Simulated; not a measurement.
# V_B-H3 in BP (F-43m), charge 0, part 2 of 2

One charge state (0) of a complex in BP (F-43m), run in a cell of 216 host atoms with 1 B taken out and 3 H put in.

Plane-wave PAW DFT, LDA; relaxation and single points of a defect supercell.

So far. Step 2 (Geometry, LDA): Neighbours of the added atoms: H216: P109 1.43, H217 1.50, H218 1.50 Å; H217: P112 1.43, H216 1.50, H218 1.50 Å; H218: P117 1.43, H217 1.50, H216 1.50 Å.

### 3. Single point

Level of this step: plane-wave PAW DFT, LDA; single point of a neutral defect supercell on the structure relaxed with LDA.

This run also reports how far each state near the gap is spread.

Contents of q0.point/input.yaml:

```yaml
crystal:
  checkpoint: "../q0.relax_smeared.run"
  host: checkpoint
basis:
  ecutwfc: 420
  xc_grid: 2
hamiltonian:
  xc: lda
kpoints:
  mp_grid: { grid: [1, 1, 1] }
scf:
  occupations: { method: fermi_dirac, width: 0.01 }
  max_iter: 80
output:
  forces: true
  eigenvalues: true
  charged_corrections:
    epsilon: 9.3
    static_epsilon: 9.45
    defect_position: [0.5, 0.5, 0.666667]
  eigenstates: { localisation: true }
  populations: true
  band_densities: [{ bands: [v1, v1] }, { bands: [c1, c1] }]
  write_density: true
  write_potential: true
  volumetric_format: npy
checkpoint:
  write: "../q0.point.run"
  compress: false
  write_wavefunctions: false
  write_every: 100000
```

Launch:

```bash
$ dft run input.yaml --threads 4 --pin off --max-ram 14131MiB --backend cpu --events-out ev --progress --plain --runs-dir out
```

Numbers of over 12 decimals in the logs are rounded to 6 here.

The log of the run:

```text
[...]
crystal.checkpoint: the structure is that of <dir>, a `relax` run, at its step 8: its result, under lda at a charge of 0 e; 218 atoms read, 0 with a starting moment; no density is read with it (checkpoint.read); crystal.structure_sha256 for this input is
[...]
Crystal: 218 atoms, lattice volume = 2444.523 Å³
Basis set: ecut = 420 eV, 47833 PW (Γ), exchange–correlation on 192×192×192 points (8 copies of the dense FFT grid, shifted against one another)
Bands: 650, of which v1, the nominal top of the filled ones, is band 432 counted from 1 (431 counted from 0)
Symmetry: 1 space group operations
[...]
k-points: 1
[...]
SCF iter   1: F=—  HF=-94568.515943 eV  |F-HF|=—  |Δ(HF+E_count)|=         —  Δρ=4.96e-3  dr2=4.99e-1  ethr=1.77e-3  ⟨swp⟩=7.0  Hψ=3266  notcnv=0  defer=49
[...]
SCF iter   7: F=-94568.380229 eV  HF=-94568.380229 eV  |F-HF|=1.50e-8  |Δ(HF+E_count)|=   4.89e-8  Δρ=8.04e-7  dr2=2.32e-8  ethr=1.16e-11  ⟨swp⟩=19.0  Hψ=6018  notcnv=0
SCF 1 converged in 7 iterations: F = -94568.380229 eV  dr2 = 2.32e-8
[...]
SCF converged after 7 iterations
Free energy (F): -94568.380229 eV
[...]
Internal energy: -94568.380229 eV  (E = F + TS)
E sigma→0 (E₀):  -94568.380229 eV
Fermi energy:    10.128411 eV
[...]
--- Forces (eV/Å), atoms counted from 1 ---
  atom   1  B     -0.00011426     0.00042039    -0.00016815
  atom   2  B     -0.00017472    -0.00006779    -0.00000497
  [... 106 atoms left out ...]
  atom 109  P      0.00631040     0.00521030     0.00168559
  [... 2 atoms left out ...]
  atom 112  P      0.00447873     0.00466488     0.00835874
  [... 2 atoms left out ...]
  atom 115  B     -0.00339605     0.00074623     0.00046089
  [... 1 atom left out ...]
  atom 117  P      0.00691430     0.00331727     0.00613488
  atom 118  P     -0.00856336    -0.00943652    -0.00946554
  [... 65 atoms left out ...]
  atom 184  B     -0.00163253    -0.00074550    -0.00125606
  atom 185  B     -0.00145850    -0.00158469    -0.00097668
  [... 30 atoms left out ...]
  atom 216  H     -0.00450566    -0.00500660     0.00170579
  atom 217  H      0.00198047    -0.00365098    -0.00350827
  atom 218  H     -0.00409406    -0.00013668    -0.00396306
  max |Σ_I F_I| component: 1.33e-6 eV/Å
--- Band table (eV) ---
[...]
--- Löwdin populations: 218 sites ---
  site symbol       q [e]
     0      B      3.7082
     1      B      3.7082
  [... 106 atoms left out ...]
   108      P      4.3286
  [... 2 atoms left out ...]
   111      P      4.3279
  [... 2 atoms left out ...]
   114      B      3.7049
  [... 1 atom left out ...]
   116      P      4.3290
   117      P      4.5602
  [... 65 atoms left out ...]
   183      B      3.7049
   184      B      3.7049
  [... 30 atoms left out ...]
   215      H      0.9990
   216      H      0.9989
   217      H      0.9990
  spilling = 0.007841 (of n_electrons = 864.000000)
--- Band densities, each state counted as filled ---
  window                                       electrons  max residual (eV)  cut levels
  bands: [v1, v1]                               2.000000             3.4e-9           0
  bands: [c1, c1]                               2.000000             7.0e-5           0
```

The job ended after 90 s (4 threads of Arm Neoverse V2, shared host; peak memory 3.7 GiB; 5.8 min of CPU time).

States next to the filling edge at the first k-point, on the run's own zero (eigenstates.tsv). The participation number counts the atoms that a state is spread over, of 218; bands count from 0.

| spin | band | energy (eV) | occupation | participation | largest share on | share |
| --- | --- | --- | --- | --- | --- | --- |
| both | 426 | 8.661 | 2.00 | 148.1 | B3 | 0.02 |
| both | 427 | 8.661 | 2.00 | 148.1 | B9 | 0.02 |
| both | 428 | 9.123 | 2.00 | 50.0 | P118 | 0.11 |
| both | 429 | 9.472 | 2.00 | 212.0 | B185 | 0.01 |
| both | 430 | 9.472 | 2.00 | 212.0 | B184 | 0.01 |
| both | 431 | 9.617 | 2.00 | 84.0 | P118 | 0.07 |
| both | 432 | 10.640 | 0.00 | 174.0 | P118 | 0.02 |
| both | 433 | 10.721 | 0.00 | 185.8 | P150 | 0.01 |
| both | 434 | 10.721 | 0.00 | 185.7 | P150 | 0.01 |
| both | 435 | 10.755 | 0.00 | 187.7 | P199 | 0.01 |
| both | 436 | 10.772 | 0.00 | 196.8 | P47 | 0.01 |

Under LDA at the zone centre alone, the highest filled state is spread over 84 of 218 atoms, and the lowest empty one, 1.02 eV above it, is spread over 174 of 218 atoms.

Valence electrons by atom (Löwdin), nearest atoms first, with the excess over far atoms of the same element, which can also hold differences between inequivalent host sites (the log counts sites from 0):

| atom | distance from the centre (Å) | electrons | excess |
| --- | --- | --- | --- |
| H217 | 0.88 | 0.999 | - |
| H216 | 0.88 | 0.999 | - |
| H218 | 0.88 | 0.999 | - |
| P118 | 2.00 | 4.560 | 0.332 |
| P109 | 2.14 | 4.329 | 0.100 |
| P117 | 2.14 | 4.329 | 0.101 |
| P112 | 2.14 | 4.328 | 0.100 |
| B184 | 3.19 | 3.705 | -0.004 |

Smooth density of the highest filled band in the ac plane at fractional y = 0.500, through the centre, with atoms of B and H within 0.45 Å of it.

Values in units of 1e-2 Å⁻³, 13 rows by 16 columns, each cell a mean:
```
0.0 0.0 0.1 0.0 0.0 0.0 0.0 0.1 0.0 0.0 0.1 0.2 0.3 0.5 0.0 0.0
0.2 0.1 0.0 0.1 0.1 0.2 0.3 0.0 0.0 0.2 0.4 1.6 0.4 0.0 0.0 0.0
0.1 0.0 0.0 0.0 0.1 0.1 0.1 0.0 0.4 0.3 0.8 0.3 0.1 0.0 0.0 0.1
0.0 0.0 0.0 0.2 0.0 0.1 0.3 0.1 1.7 1.9 0.2 0.1 0.0 0.1 0.2 0.0
0.0 0.0 0.1 0.1 0.0 0.0 0.2 0.2 0.3 0.4 0.1 0.0 0.0 0.1 0.0 0.0
0.1 0.0 0.0 0.0 0.0 0.2 0.1 0.2 0.3 0.2 0.1 0.3 0.1 0.0 0.0 0.0
0.1 0.0 0.0 0.1 0.5 0.6 0.2 0.0 0.0 0.1 0.2 0.2 0.0 0.0 0.0 0.1
0.1 0.0 0.1 0.2 0.2 0.2 0.0 0.0 0.1 0.0 0.1 0.1 0.0 0.1 0.1 0.0
0.0 0.1 0.4 0.5 0.0 0.0 0.0 0.1 0.1 0.0 0.0 0.0 0.0 0.1 0.1 0.0
0.1 0.1 0.2 0.0 0.0 0.0 0.0 0.0 0.0 0.0 0.0 0.1 0.0 0.1 0.0 0.0
0.5 0.1 0.0 0.0 0.1 0.1 0.1 0.0 0.0 0.0 0.1 0.2 0.0 0.0 0.1 0.2
0.1 0.0 0.0 0.0 0.0 0.0 0.0 0.0 0.0 0.0 0.0 0.0 0.0 0.1 0.1 0.2
0.0 0.1 0.1 0.2 0.0 0.0 0.0 0.1 0.2 0.1 0.0 0.0 0.2 0.5 0.5 0.0
```
Columns run along a (13.5 Å), rows up along c (13.5 Å). Atoms in or near the plane, at fractional coordinates: B at (0.00, 0.17), B at (0.17, 0.00), B at (0.00, 0.50), B at (0.17, 0.33), B at (0.00, 0.83), B at (0.17, 0.67), B at (0.33, 0.17), B at (0.50, 0.00), B at (0.33, 0.50), B at (0.50, 0.33), B at (0.33, 0.84), B at (0.67, 0.17), B at (0.83, 0.00), B at (0.67, 0.50) and more.

Smooth density of the lowest empty band in the ac plane at fractional y = 0.500, through the centre, with atoms of B and H within 0.45 Å of it.

Ten steps, logarithmic in the rise over the least value, from '0' (0.00 × 1e-2 Å⁻³) to '9' (1.33 × 1e-2 Å⁻³), each cell a mean:
```
55313677630344304678863034431578763135
44421455411344431355541134553245541134
33321100012235555422222344555431111122
01222222222125666554555443455543332221
33221112233456765434566654444332223333
54310222124566642453256665431122202455
65414677513566424899633555421467651356
65414678742565415899985245422688763246
65414678741466523689997145531577763145
65521455412566653245653356653145541245
55432111123466765433334566665321111234
22233333333345666655566666554443333222
00112233443213555555566652133333333320
22100111234433332222234432221111112332
43203566412443203577641122210466641234
44204677730333115788874012202577653134
44312456630233203666763012211466542034
34431123200123321123320112221122210023
12344332221112445544444322234443322110
00134444431002455666665431124555543200
00123444432112445555555532123445544310
21111111233322222222334432221122233333
43202444312333102455531133210355421344
54304567630333214677763023312677552145
```
Columns run along a (13.5 Å), rows up along c (13.5 Å). Atoms in or near the plane, at fractional coordinates: B at (0.00, 0.17), B at (0.17, 0.00), B at (0.00, 0.50), B at (0.17, 0.33), B at (0.00, 0.83), B at (0.17, 0.67), B at (0.33, 0.17), B at (0.50, 0.00), B at (0.33, 0.50), B at (0.50, 0.33), B at (0.33, 0.84), B at (0.67, 0.17), B at (0.83, 0.00), B at (0.67, 0.50) and more.

Valence density in the ac plane at fractional y = 0.500, through the centre, with atoms of B and H within 0.45 Å of it. It is the smooth field of the valence electrons, not physical close to the nuclei.

Ten even steps from '0' (0.05 e/Å³) to '9' (0.76 e/Å³), each cell a mean:
```
00136888741000124788863100012588885210
22334444433222234444443222233444444322
66532111235677643211123566654211112456
68631000126867842000013686874100002478
78631000125888742100013687874200002478
44432222234444333443223444443322223444
11235676542111113696333211123466664321
00136868741000001233454100012587785200
00136878742000001112596200012588885210
22334444433221211111233221223445444322
66532111234666532100012456654211112456
68631000125877842000012586884100002478
88631000125888842100013687874200002478
44433222234455443222233455554322223444
11235666542111124566653211123466664321
00136868741000024786863100012587785210
00136878742000024787863100012588885210
22334454433222234445443222223445544322
76532111234666643211123566654211112456
68631000125877852000013686874100002478
78631000125888852100013687874200012478
54433222234444443222233445443322223444
11235676542111124566653211123466664321
00137868741000024786863100012587785200
```
Columns run along a (13.5 Å), rows up along c (13.5 Å). Atoms in or near the plane, at fractional coordinates: B at (0.00, 0.17), B at (0.17, 0.00), B at (0.00, 0.50), B at (0.17, 0.33), B at (0.00, 0.83), B at (0.17, 0.67), B at (0.33, 0.17), B at (0.50, 0.00), B at (0.33, 0.50), B at (0.50, 0.33), B at (0.33, 0.84), B at (0.67, 0.17), B at (0.83, 0.00), B at (0.67, 0.50) and more.

From the caveats of place-levels on the LDA run of this state at the zone centre alone, each cut to its opening words:

- charge 0: its only k-point is the zone centre, where a defect's energies can be off by tenths of an eV or more

### 4. Summary of results

| Item | Value |
| --- | --- |
| charge | 0 |
| total moment | none, the run has no spin polarisation |
| energy gained in the first finished relaxation of this state as set up | 9.82 eV, from the start as set up |
| largest displacement from the places given at the start | 0.50 Å |
| atoms nearest to the centre | H 0.88, H 0.88, H 0.88, P 2.00, P 2.14, P 2.14, P 2.14 Å |
| highest filled state at the first k-point | spread over 84 of 218 atoms |
| lowest empty state at the first k-point | 1.02 eV above it, spread over 174 of 218 atoms |

In words: At charge 0 the cell relaxes by 9.82 eV from its start (a figure that depends in part on that start) in its first finished relaxation; after the last one (LDA) atoms stand up to 0.50 Å from the places given at the start; at the first k-point the highest filled state is spread over 84 of 218 atoms and the lowest empty one lies 1.02 eV above it. place-levels (LDA) holds charge 0 at 0 μB. The energy fell by 9.820 eV from the randomly displaced start; against the sites as typed, H218 ends farthest off, by 0.50 Å, once the mean shift is taken out. What this leaves open: LDA makes the gap too small and tends to spread out bound carriers.

[Logs are printed without paths, hosts, clocks, repeated set-up lines and the standing remarks that a program may print on its own settings, such as how far it seeks lower states.]

[Hosts, paths, dates, database ids (printed as entryN), source tags and the programs' standing remarks are cut or masked in the printed files.]

[A defect's name tells the site on which it was built; relaxed atoms can leave that site.]

[For some hosts the program warned that the k-mesh of the response run may be too coarse for force constants and the static dielectric constant; such warnings are not shown here.]
